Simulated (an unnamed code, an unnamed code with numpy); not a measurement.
## SrO: gap against imposed strain, fitted and tested on a withheld row

The database entry behind the starting cell differs from later determinations by our own check (about 0.5 % short), so it need not match the best structure at ambient conditions.

System: SrO, 1 Sr and 1 O in the cell. From the study “SrO under uniaxial strain along [110]”.

Method: DFT r2SCAN, scalar-relativistic, plane waves, PAW; PAW set soft_1 (unnamed code). Settings shared by all rows: cutoff 600 eV, 6×6×6 k-mesh. Under compression the gap changes by -31 meV for each per cent of compression (line through 5 points, worst residual 1 meV). Under tension the gap changes by -26 meV for each per cent of tension (line through 5 points, worst residual 1 meV). The strain splits the valence top: the next level lies 28 meV below it at -1 % and 3 meV below it at +1 %. Without spin–orbit coupling, spacings that are not well above its splitting, and the hole masses, are not those of the real crystal. Semilocal functionals usually give gaps that are too small, and light masses that are too light along with them. Spin–orbit coupling is left out, which can shift and split bands of the heavier elements.

Strain along [110] imposed, the two axes across it free; first free axis [1-10], second [001].

The table, with one value held back:

| imposed strain | gap (eV) |
| --- | --- |
| -0.02 | 3.7364 |
| -0.015 | 3.7529 |
| -0.01 | 3.7686 |
| -0.005 | 3.7840 |
| 0 | 3.7988 |
| 0.005 | 3.7866 |
| 0.01 | 3.7742 |
| 0.015 | ? |
| 0.02 | 3.7467 |

What gap should the row at imposed strain = 0.015 hold? Fit a suitable law to the other rows.

**Law.** Strain of this kind splits degenerate edges, and another branch bounds the gap on each side of zero, so two straight lines meet in a kink at x = 0, where x is the imposed strain. In symbols, E_g = c0 + c1 min(x, 0) + c2 max(x, 0), with gap in eV.

**Fit.** Least squares on 8 rows gives c0 = 3.79961, c1 = 3.13762 and c2 = -2.62381.

| imposed strain | computed | fit | computed − fit |
| --- | --- | --- | --- |
| -0.02 | 3.7364 | 3.73686 | -0.00046 |
| -0.015 | 3.7529 | 3.75255 | 0.00035 |
| -0.01 | 3.7686 | 3.76823 | 0.00037 |
| -0.005 | 3.7840 | 3.78392 | 0.00008 |
| 0 | 3.7988 | 3.79961 | -0.00081 |
| 0.005 | 3.7866 | 3.78649 | 0.00011 |
| 0.01 | 3.7742 | 3.77337 | 0.00083 |
| 0.02 | 3.7467 | 3.74713 | -0.00043 |

The gap moves by -31.4 meV for each per cent of compression and by -26.2 meV for each per cent of tension.

**Prediction.** At imposed strain = 0.015 the law predicts 3.76025 eV. The computed value is 3.7604 eV, 0.00015 above the prediction (under 0.1 % of it). The row lies between fitted rows, so this is an interpolation. The miss is smaller than the rms residual of the fit, 0.00050.

Measured cost of this study's runs, whether or not they are used above (unnamed code, r2SCAN, SrO, 2 atoms, k-mesh 6×6×6, cutoff 600 eV), all on 4 threads of AMD EPYC 7R43 (Zen 3), shared host:

| run | dense mesh | runs | wall time |
| --- | --- | --- | --- |
| SCF | – | 16 | 1.3 to 7.4 s each |
| cell relaxation | – | 2 | 4.1 to 4.2 s each |
| SCF, dense-mesh levels and bands, from a saved state | 14×14×14 | 1 | 2.8 s |
| SCF and states at listed k-points, from a saved state | – | 9 | 4.1 to 6.1 s each |
| SCF, dense-mesh levels and bands, from a saved state | 8×8×8 | 8 | 3.3 to 4.2 s each |

Each time is that of one step. Some steps read the files of earlier runs, which need not all be listed here.

[Hosts, paths, dates, database ids (printed as entryN), source tags and the programs' standing remarks are cut or masked in the printed files.]
